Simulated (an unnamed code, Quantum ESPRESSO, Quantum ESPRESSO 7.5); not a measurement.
## Ag: work function by face

Wanted: work functions of Ag face by face, under two functionals.

Method: plane-wave DFT, PBE, GBRV ultrasoft pseudopotentials (geometry and cross-check by the unnamed code with PAW datasets; geometry under PBE), in Quantum ESPRESSO 7.5.

The experiments to compare with:

For Ag (clean single-crystal faces), “Anisotropic work function of elemental crystals” (2019, arxiv:1902.07811) quotes earlier work: work function of (111) (clean (111) face) 4.53 eV; work function of (100) (clean (100) face) 4.36 eV; work function of (110) (clean (110) face) 4.1 eV.

This is a report of a sequence of runs, with most program output left out.

## Step 1: Starting point

The cell holds 5 atoms: 5 Ag. Cell: a = 2.892 Å, b = 2.892 Å, c = 25.445 Å, α = 90.0°, β = 90.0°, γ = 60.0°. It derives from Ag. Vacuum lies along c.

## Step 2: Relaxation with the unnamed code of (111)

The geometry comes first, from a plane-wave PAW code, so that the later runs on this slab share one structure.

input.yaml

```yaml
crystal:
  lattice:
    - [2.8920667351, 0.0, 0.0]
    - [1.4460333675, 2.504603262, 0.0]
    - [0.0, 0.0, 25.4454504039]
  atoms:
    - { symbol: Ag, position: [0.6666666667, 0.6666666667, 0.3143980505] }
    - { symbol: Ag, position: [0.0, 0.0, 0.4071990252] }
    - { symbol: Ag, position: [0.3333333333, 0.3333333333, 0.5] }
    - { symbol: Ag, position: [0.6666666667, 0.6666666667, 0.5928009748] }
    - { symbol: Ag, position: [0.0, 0.0, 0.6856019495] }
kpoints:
  mp_grid: { grid: [12, 12, 1] }
hamiltonian:
  xc: pbe
scf:
  occupations: { method: fermi_dirac, width: 0.1 }
  convergence: { dr2_threshold: 1.0e-08 }
efield:
  axis: 3
  dipole_correction: true
  ramp_position: 0.97
  ramp_width: 0.04
relax:
  f_tol: 0.01
  constraints: [{ sites: [2] }]
output:
  write_potential: true
  write_density: true
  volumetric_format: npy
```

The run is started by

```sh
> dft run input.yaml --threads 4 --pin off --max-ram 8192MiB --backend cpu --events-out ev --progress --plain --runs-dir out
```

Elapsed: 12 s, on 4 threads of Arm Neoverse V2, shared host; peak memory 0.57 GiB.

The steps of the relaxation:

```tsv
step	energy less that of the first step (eV)	largest force component (eV/Å)
1	0.0000	0.1719
2	-0.0127	0.0517
3	-0.0159	0.0070
```

Forces are held to the 6 operations that the run works with; a distortion that breaks them can't arise in this run.

The atoms that moved most (Å):

```tsv
atom	dx	dy	dz	length
Ag1	0.000	0.000	-0.106	0.106
Ag5	0.000	0.000	0.106	0.106
Ag2	0.000	0.000	-0.039	0.039
Ag4	0.000	0.000	0.039	0.039
```

Final coordinates:

```xyz
5
Lattice="2.8921 0.0000 0.0000 1.4460 2.5046 0.0000 0.0000 0.0000 25.4455" Properties=species:S:1:pos:R:3
Ag    2.8921    1.6697    7.8940
Ag    0.0000    0.0000   10.3228
Ag    1.4460    0.8349   12.7227
Ag    2.8921    1.6697   15.1227
Ag    0.0000    0.0000   17.5515
```

The relaxation lowers the energy by 3 meV an atom. Held were the atoms numbered 3; the forces quoted are those on the free ones.

Read from the output:

* free energy: -37952.0770 eV
* energy at zero smearing: -37952.0473 eV
* smearing term TS: 0.05948 eV
* Fermi energy: 5.614 eV
* symmetry operations: 6
* work function of the upper face: 4.520 eV
* work function of the lower face: 4.520 eV
* dipole along the normal: -2.29e-6 e·Å

## Step 3: SCF with pw.x of (111), PBE

Both faces of the slab are alike, so a plain periodic cell serves and symmetry is kept.

Level of this step: plane-wave DFT, PBE, GBRV ultrasoft pseudopotentials (Quantum ESPRESSO 7.5).

111.pbe.in

```
&control
  prefix = '111.pbe'
  outdir = './out'
  pseudo_dir = './pseudo'
  calculation = 'scf'
  tprnfor = .true.
/
&system
  ibrav = 0
  nat = 5
  ntyp = 1
  ecutwfc = 40
  ecutrho = 200
  occupations = 'smearing'
  smearing = 'mv'
  degauss = 0.02
/
&electrons
  conv_thr = 1e-07
  mixing_beta = 0.4
  electron_maxstep = 120
  mixing_mode = 'local-TF'
/
ATOMIC_SPECIES
  Ag  107.8682  ag_pbe_v1.4.uspp.F.UPF
CELL_PARAMETERS angstrom
  2.89206673507891 0.00000000002887 0.00000000000000
  1.44603336751446 2.50460326203269 0.00000000000000
  0.00000000000000 0.00000000000000 25.44545040390000
ATOMIC_POSITIONS crystal
  Ag  0.666666666667 0.666666666667 0.310231324195
  Ag  -0.000000000000 0.000000000000 0.405682292935
  Ag  0.333333333333 0.333333333333 0.500000000000
  Ag  0.666666666667 0.666666666667 0.594317635494
  Ag  0.000000000000 -0.000000000000 0.689768532101
K_POINTS automatic
  12 12 1 0 0 0
```

The run is started by

```sh
> OMP_NUM_THREADS=1 mpirun -n 4 pw.x -nk 4 -in 111.pbe.in > 111.pbe.out
```

This step gave:

```
free energy  : -20109.9417 eV
Fermi energy : 5.613 eV
```

## Step 4: Potential by pp.x of (111)

plot_num = 11 writes the bare and Hartree potential. It leaves out exchange and correlation, which fade slowly, so it flattens close to the surface.

111.pbe.pot.in

```
&inputpp
  prefix = '111.pbe'
  outdir = './out'
  filplot = '111.pbe.pot.dat'
  plot_num = 11
/
```

The run is started by

```sh
> OMP_NUM_THREADS=1 mpirun -n 4 pp.x -in 111.pbe.pot.in > 111.pbe.pot.out
```

This step gave:

| Quantity | Value |
| --- | --- |
| work function of the upper face | 4.530 eV |
| slope of the potential above | 4.80e-4 eV/Å |
| upper vacuum line continued to the top atoms, over the Fermi level | 4.527 eV |
| work function of the lower face | 4.530 eV |
| slope of the potential below | -2.41e-4 eV/Å |
| lower vacuum line continued to the bottom atoms, over the Fermi level | 4.529 eV |

The potential energy, planar mean oscillates, so the rows of the table below give means over windows of 2.49 Å about each position, cut where the curve ends. Its maxima inside the range that stand out by 2 % of the span (Å: eV): 9.0: 1.08, 11.5: 1.05, 13.9: 1.05, 16.4: 1.07. Its minima: 7.9: -22.5, 10.3: -22.7, 12.8: -22.3, 15.2: -22.7, 17.5: -22.5.

Electrostatic potential energy of an electron; zero at the Fermi level. Potential energy, planar mean against z; means over each step:

z (Å), potential energy, planar mean (eV) and a bar from the least value:
```
     1.25        4.5 ##############################
     3.74        4.5 ##############################
     6.23        2.0 ########################
     8.71       -8.6 #
    11.21       -8.9 
    13.70       -9.0 
    16.19       -8.8 
    18.68       -3.2 #############
    21.17        4.5 ##############################
    23.66        4.5 ##############################
```

## Step 5: Ground state of (111), PBEsol

The same atoms under a second functional.

Level of this step: plane-wave DFT, PBEsol, GBRV ultrasoft pseudopotentials (Quantum ESPRESSO 7.5).

111.pbesol.in, as its differences from the input of step 3:

```diff
@@ -1,3 +1,3 @@
 &control
-  prefix = '111.pbe'
+  prefix = '111.pbesol'
   outdir = './out'
@@ -24,3 +24,3 @@
 ATOMIC_SPECIES
-  Ag  107.8682  ag_pbe_v1.4.uspp.F.UPF
+  Ag  107.8682  ag_pbesol_v1.4.uspp.F.UPF
 CELL_PARAMETERS angstrom
```

The run is started by

```sh
> OMP_NUM_THREADS=1 mpirun -n 4 pw.x -nk 4 -in 111.pbesol.in > 111.pbesol.out
```

Hardware: 4 MPI ranks.

Read from the output:

| Property | Result |
| --- | --- |
| free energy | -20104.7584 eV |
| Fermi energy | 5.439 eV |

## Step 6: Potential by pp.x of (111)

111.pbesol.pot.in

```
&inputpp
  prefix = '111.pbesol'
  outdir = './out'
  filplot = '111.pbesol.pot.dat'
  plot_num = 11
/
```

The run is started by

```sh
> OMP_NUM_THREADS=1 mpirun -n 4 pp.x -in 111.pbesol.pot.in > 111.pbesol.pot.out
```

Numbers from this step:

```
work function of the upper face                                       : 4.665 eV
slope of the potential above                                          : 4.20e-4 eV/Å
upper vacuum line continued to the top atoms, over the Fermi level    : 4.663 eV
work function of the lower face                                       : 4.665 eV
slope of the potential below                                          : -1.97e-4 eV/Å
lower vacuum line continued to the bottom atoms, over the Fermi level : 4.664 eV
```

On (111) the work function under PBEsol lies +0.14 eV from PBE's.

## Step 7: Geometry from the unnamed code of (100)

Level of this step: plane-wave DFT, PBE, unnamed-code PAW (unnamed code).

input.yaml, the sections that differ from step 2:

```yaml
crystal:
  lattice:
    - [2.8920667351, 0.0, 0.0]
    - [0.0, 2.8920667351, 0.0]
    - [0.0, 0.0, 24.18]
  atoms:
    - { symbol: Ag, position: [0.0, 0.0, 0.3308519438] }
    - { symbol: Ag, position: [0.5, 0.5, 0.4154259719] }
    - { symbol: Ag, position: [0.0, 0.0, 0.5] }
    - { symbol: Ag, position: [0.5, 0.5, 0.5845740281] }
    - { symbol: Ag, position: [0.0, 0.0, 0.6691480562] }
kpoints:
  mp_grid: { grid: [10, 10, 1] }
# hamiltonian, scf, efield, relax, output: as in step 2
```

The run is started by

```sh
> dft run input.yaml --threads 4 --pin off --max-ram 8192MiB --backend cpu --events-out ev --progress --plain --runs-dir out
```

Run time: 16 s. Hardware: 4 threads; peak memory 0.6 GiB; 62 s of CPU time.

Step by step:

```tsv
step	energy less that of the first step (eV)	largest force component (eV/Å)
1	0.0000	0.1294
2	-0.0106	0.1036
3	-0.0171	0.0049
```

Forces are held to the 8 operations that the run works with; a distortion that breaks them can't arise in this run.

The atoms that moved most (Å):

```tsv
atom	dx	dy	dz	length
Ag1	0.000	0.000	-0.094	0.094
Ag5	0.000	0.000	0.094	0.094
Ag2	0.000	0.000	-0.067	0.067
Ag4	0.000	0.000	0.067	0.067
```

Final coordinates:

```cif
data_structure
_symmetry_space_group_name_H-M 'P 1'
_symmetry_Int_Tables_number 1
_cell_length_a 2.8921
_cell_length_b 2.8921
_cell_length_c 24.1800
_cell_angle_alpha 90.000
_cell_angle_beta 90.000
_cell_angle_gamma 90.000
_cell_volume 202.24
loop_
_atom_site_label
_atom_site_type_symbol
_atom_site_fract_x
_atom_site_fract_y
_atom_site_fract_z
_atom_site_occupancy
Ag1 Ag 0.00000 0.00000 0.32695 1
Ag2 Ag 0.50000 0.50000 0.41265 1
Ag3 Ag 0.00000 0.00000 0.50000 1
Ag4 Ag 0.50000 0.50000 0.58735 1
Ag5 Ag 0.00000 0.00000 0.67305 1
```

The relaxation lowers the energy by 3 meV an atom. Held were the atoms numbered 3; the forces quoted are those on the free ones.

Numbers from this step:

```
free energy                     : -37951.9030 eV
energy at zero smearing         : -37951.8748 eV
smearing term TS                : 0.05633 eV
Fermi energy                    : 4.961 eV
symmetry operations             : 8
work function of the upper face : 4.168 eV
work function of the lower face : 4.168 eV
dipole along the normal         : 4.01e-7 e·Å
```

## Step 8: Ground state of (100), PBE

Level of this step: plane-wave DFT, PBE, GBRV ultrasoft pseudopotentials (Quantum ESPRESSO 7.5).

100.pbe.in

```
&control
  prefix = '100.pbe'
  outdir = './out'
  pseudo_dir = './pseudo'
  calculation = 'scf'
  tprnfor = .true.
/
&system
  ibrav = 0
  nat = 5
  ntyp = 1
  ecutwfc = 40
  ecutrho = 200
  occupations = 'smearing'
  smearing = 'mv'
  degauss = 0.02
/
&electrons
  conv_thr = 1e-07
  mixing_beta = 0.4
  electron_maxstep = 120
  mixing_mode = 'local-TF'
/
ATOMIC_SPECIES
  Ag  107.8682  ag_pbe_v1.4.uspp.F.UPF
CELL_PARAMETERS angstrom
  2.89206673510000 0.00000000000000 0.00000000000000
  0.00000000000000 2.89206673510000 0.00000000000000
  0.00000000000000 0.00000000000000 24.18000000000000
ATOMIC_POSITIONS crystal
  Ag  0.000000000000 0.000000000000 0.326952802829
  Ag  0.500000000000 0.500000000000 0.412649195970
  Ag  0.000000000000 0.000000000000 0.500000000000
  Ag  0.500000000000 0.500000000000 0.587350801485
  Ag  0.000000000000 0.000000000000 0.673047192128
K_POINTS automatic
  10 10 1 0 0 0
```

The run is started by

```sh
> OMP_NUM_THREADS=1 mpirun -n 4 pw.x -nk 4 -in 100.pbe.in > 100.pbe.out
```

Hardware: 4 MPI ranks.

Read from the output:

| Property | Result |
| --- | --- |
| free energy | -20109.7798 eV |
| Fermi energy | 4.987 eV |

## Step 9: Electrostatic potential of (100)

100.pbe.pot.in

```
&inputpp
  prefix = '100.pbe'
  outdir = './out'
  filplot = '100.pbe.pot.dat'
  plot_num = 11
/
```

The run is started by

```sh
> OMP_NUM_THREADS=1 mpirun -n 4 pp.x -in 100.pbe.pot.in > 100.pbe.pot.out
```

Read from the output:

- work function of the upper face: 4.145 eV
- slope of the potential above: 3.05e-4 eV/Å
- upper vacuum line continued to the top atoms, over the Fermi level: 4.144 eV
- work function of the lower face: 4.145 eV
- slope of the potential below: -2.45e-4 eV/Å
- lower vacuum line continued to the bottom atoms, over the Fermi level: 4.144 eV

The potential energy, planar mean oscillates, so the rows of the table below give means over windows of 2.13 Å about each position, cut where the curve ends. Its maxima inside the range that stand out by 2 % of the span (Å: eV): 9.0: -0.651, 11.1: -0.389, 13.1: -0.389, 15.2: -0.651. Its minima: 7.9: -19.0, 10.0: -19.3, 12.1: -19.2, 14.2: -19.3, 16.2: -19.0.

Electrostatic potential energy of an electron; zero at the Fermi level. Table of potential energy, planar mean by z; means over each step:

```tsv
z (Å)	potential energy, planar mean (eV)
1.06	4.15
3.19	4.14
5.32	4.00
7.46	-7.22
9.58	-8.66
11.71	-8.44
13.84	-8.51
15.97	-8.47
18.11	3.12
20.23	4.14
22.36	4.15
```

## Step 10: Ground state of (100), PBEsol

Level of this step: plane-wave DFT, PBEsol, GBRV ultrasoft pseudopotentials (Quantum ESPRESSO 7.5).

100.pbesol.in, as its differences from the input of step 8:

```diff
@@ -1,3 +1,3 @@
 &control
-  prefix = '100.pbe'
+  prefix = '100.pbesol'
   outdir = './out'
@@ -24,3 +24,3 @@
 ATOMIC_SPECIES
-  Ag  107.8682  ag_pbe_v1.4.uspp.F.UPF
+  Ag  107.8682  ag_pbesol_v1.4.uspp.F.UPF
 CELL_PARAMETERS angstrom
```

The run is started by

```sh
> OMP_NUM_THREADS=1 mpirun -n 4 pw.x -nk 4 -in 100.pbesol.in > 100.pbesol.out
```

Numbers from this step:

| Item | Value |
| --- | --- |
| free energy | -20104.5200 eV |
| Fermi energy | 4.821 eV |

## Step 11: Potential by pp.x of (100)

100.pbesol.pot.in

```
&inputpp
  prefix = '100.pbesol'
  outdir = './out'
  filplot = '100.pbesol.pot.dat'
  plot_num = 11
/
```

The run is started by

```sh
> OMP_NUM_THREADS=1 mpirun -n 4 pp.x -in 100.pbesol.pot.in > 100.pbesol.pot.out
```

Numbers from this step:

```
work function of the upper face                                       : 4.271 eV
slope of the potential above                                          : 2.60e-4 eV/Å
upper vacuum line continued to the top atoms, over the Fermi level    : 4.270 eV
work function of the lower face                                       : 4.271 eV
slope of the potential below                                          : -2.09e-4 eV/Å
lower vacuum line continued to the bottom atoms, over the Fermi level : 4.270 eV
```

On (100) the work function under PBEsol lies +0.13 eV from PBE's.

## Step 12: Relaxation with the unnamed code of (110)

Level of this step: plane-wave DFT, PBE, unnamed-code PAW (unnamed code).

System of this step: Ag(110), 7 layers. The cell holds 7 atoms: 7 Ag. Cell: a = 4.090 Å, b = 2.892 Å, c = 24.676 Å, α = 90.0°, β = 90.0°, γ = 90.0°. It derives from Ag. Vacuum lies along c.

input.yaml, the sections that differ from step 7:

```yaml
crystal:
  lattice:
    - [4.09, 0.0, 0.0]
    - [0.0, 2.8920667351, 0.0]
    - [0.0, 0.0, 24.6762002052]
  atoms:
    - { symbol: Ag, position: [0.0, 0.0, 0.3241990231] }
    - { symbol: Ag, position: [0.5, 0.5, 0.3827993487] }
    - { symbol: Ag, position: [0.0, 0.0, 0.4413996744] }
    - { symbol: Ag, position: [0.5, 0.5, 0.5] }
    - { symbol: Ag, position: [0.0, 0.0, 0.5586003256] }
    - { symbol: Ag, position: [0.5, 0.5, 0.6172006513] }
    - { symbol: Ag, position: [0.0, 0.0, 0.6758009769] }
kpoints:
  mp_grid: { grid: [8, 10, 1] }
relax:
  f_tol: 0.01
  constraints: [{ sites: [2, 3, 4] }]
# hamiltonian, scf, efield, output: as in step 7
```

The run is started by

```sh
> dft run input.yaml --threads 4 --pin off --max-ram 8192MiB --backend cpu --events-out ev --progress --plain --runs-dir out
```

Wall time 45 s (4 threads); peak memory 1 GiB; 3 min of CPU time.

Step by step:

```tsv
step	energy less that of the first step (eV)	largest force component (eV/Å)
1	0.0000	0.3286
2	-0.0254	0.0716
3	-0.0278	0.0050
```

The atoms that moved most (Å):

```tsv
atom	dx	dy	dz	length
Ag6	0.000	0.000	0.090	0.090
Ag2	0.000	0.000	-0.090	0.090
Ag7	0.000	0.000	0.020	0.020
Ag1	0.000	0.000	-0.020	0.020
```

The relaxation lowers the energy by 4 meV an atom. Held were the atoms numbered 3, 4 and 5; the forces quoted are those on the free ones.

This step gave:

```
free energy                     : -53132.5598 eV
energy at zero smearing         : -53132.5223 eV
smearing term TS                : 0.07498 eV
Fermi energy                    : 4.653 eV
symmetry operations             : 4
work function of the upper face : 4.157 eV
work function of the lower face : 4.157 eV
dipole along the normal         : 1.20e-7 e·Å
```

## Step 13: SCF with pw.x of (110), PBE

Level of this step: plane-wave DFT, PBE, GBRV ultrasoft pseudopotentials (Quantum ESPRESSO 7.5).

110.pbe.in

```
&control
  prefix = '110.pbe'
  outdir = './out'
  pseudo_dir = './pseudo'
  calculation = 'scf'
  tprnfor = .true.
/
&system
  ibrav = 0
  nat = 7
  ntyp = 1
  ecutwfc = 40
  ecutrho = 200
  occupations = 'smearing'
  smearing = 'mv'
  degauss = 0.02
/
&electrons
  conv_thr = 1e-07
  mixing_beta = 0.4
  electron_maxstep = 120
  mixing_mode = 'local-TF'
/
ATOMIC_SPECIES
  Ag  107.8682  ag_pbe_v1.4.uspp.F.UPF
CELL_PARAMETERS angstrom
  4.09000000000000 0.00000000000000 0.00000000000000
  0.00000000000000 2.89206673510000 0.00000000000000
  0.00000000000000 0.00000000000000 24.67620020520000
ATOMIC_POSITIONS crystal
  Ag  -0.000000000000 0.000000000000 0.323380963322
  Ag  0.500000000000 0.500000000000 0.379141013591
  Ag  0.000000000000 0.000000000000 0.441399674400
  Ag  0.500000000000 0.500000000000 0.500000000000
  Ag  0.000000000000 0.000000000000 0.558600325600
  Ag  0.500000000000 0.500000000000 0.620858988668
  Ag  0.000000000000 0.000000000000 0.676619038753
K_POINTS automatic
  8 10 1 0 0 0
```

The run is started by

```sh
> OMP_NUM_THREADS=1 mpirun -n 4 pw.x -nk 4 -in 110.pbe.in > 110.pbe.out
```

This step gave:

```
free energy  : -28153.5777 eV
Fermi energy : 4.661 eV
```

(Part 1 of 2 ends here.)

[Logs are printed without paths, hosts, clocks, repeated set-up lines and the standing remarks that a program may print on its own settings, such as how far it seeks lower states.]

[Hosts, paths, dates, database ids (printed as entryN), source tags and the programs' standing remarks are cut or masked in the printed files.]

[Maps of the electrostatic potential energy from the unnamed code leave out the sawtooth potential of an applied field or a dipole correction, so their vacuum need not be flat; planar profiles and work functions include it.]
